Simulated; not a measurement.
## Sc (P6_3/mmc, 2 atoms in the cell): optical mode 2 B1g against strain, fitted and tested on a withheld row

System: Sc (P6_3/mmc, 2 atoms in the cell), 2 Sc in the cell. From the study “Sc (P6_3/mmc, 2 atoms in the cell) under biaxial strain in the (0001) plane, that of a and b”.

Method: DFT LDA, scalar-relativistic, plane waves, PAW; PAW set soft_1. Settings shared by all rows: cutoff 420 eV, 15×15×8 k-mesh. These are harmonic frequencies at zero temperature: anharmonic shifts, linewidths and thermal expansion are left out. The PAW files were made for PBE; the program adapts parts of them to the functional of the run, but their partial waves stay those of PBE, an approximation that was not tested in this session. Only the zone centre was solved, so an instability at another wavevector cannot show here.

Optical modes are counted from below at rest and tracked from member to member by their patterns, and modes that stay within 0.3 cm⁻¹ of each other stand once; labels, where given, are those at rest; the edges not held and the atoms are relaxed in each cell; all runs use 15×15×8 k points and Methfessel-Paxton smearing of 0.2 eV.

The table, with one value held back:

| strain (%) | optical mode 2 B1g (cm⁻¹) |
| --- | --- |
| -4 | 212.80 |
| -3 | 221.50 |
| -2 | 229.07 |
| -1 | 235.19 |
| 0 | ? |
| 1 | 243.94 |
| 2 | 247.12 |
| 3 | 249.58 |
| 4 | 251.66 |

Choose a law, fit it, and give the withheld optical mode 2 B1g (strain = 0 %).

**Law.** A mode that keeps its pattern shifts smoothly with strain, linearly at first; a cubic holds the slope and its change. In symbols, ω = c0 + c1 x + c2 x² + c3 x³, x in %, with optical mode 2 B1g in cm⁻¹.

**Fit.** Least squares on 8 rows gives c0 = 240.034, c1 = 4.4037, c2 = -0.49023 and c3 = 0.028687.

| strain (%) | computed | fit | computed − fit |
| --- | --- | --- | --- |
| -4 | 212.80 | 212.740 | 0.060 |
| -3 | 221.50 | 221.636 | -0.136 |
| -2 | 229.07 | 229.036 | 0.034 |
| -1 | 235.19 | 235.111 | 0.079 |
| 1 | 243.94 | 243.976 | -0.036 |
| 2 | 247.12 | 247.110 | 0.010 |
| 3 | 249.58 | 249.608 | -0.028 |
| 4 | 251.66 | 251.641 | 0.019 |

At zero strain the mode shifts by 4.4 cm⁻¹, or 1.83 %, for each percent of strain.

**Prediction.** At strain = 0 % the law predicts 240.034 cm⁻¹. The computed value is 239.99 cm⁻¹, 0.044 below the prediction (under 0.1 % of it). The row lies between fitted rows, so this is an interpolation. The miss is smaller than the rms residual of the fit, 0.063.

Measured cost of this study's runs, whether or not they are used above (LDA, Sc, 2 atoms, k-mesh 15×15×8, cutoff 420 eV), all on 4 threads of Intel Xeon at 2.50GHz (Skylake/Cascade Lake), shared host:

| run | runs | wall time |
| --- | --- | --- |
| cell relaxation | 11 | 13 to 32 s each |
| DFPT phonons | 9 | 42 to 61 s each |

[Hosts, paths, dates, database ids (printed as entryN), source tags and the programs' standing remarks are cut or masked in the printed files.]
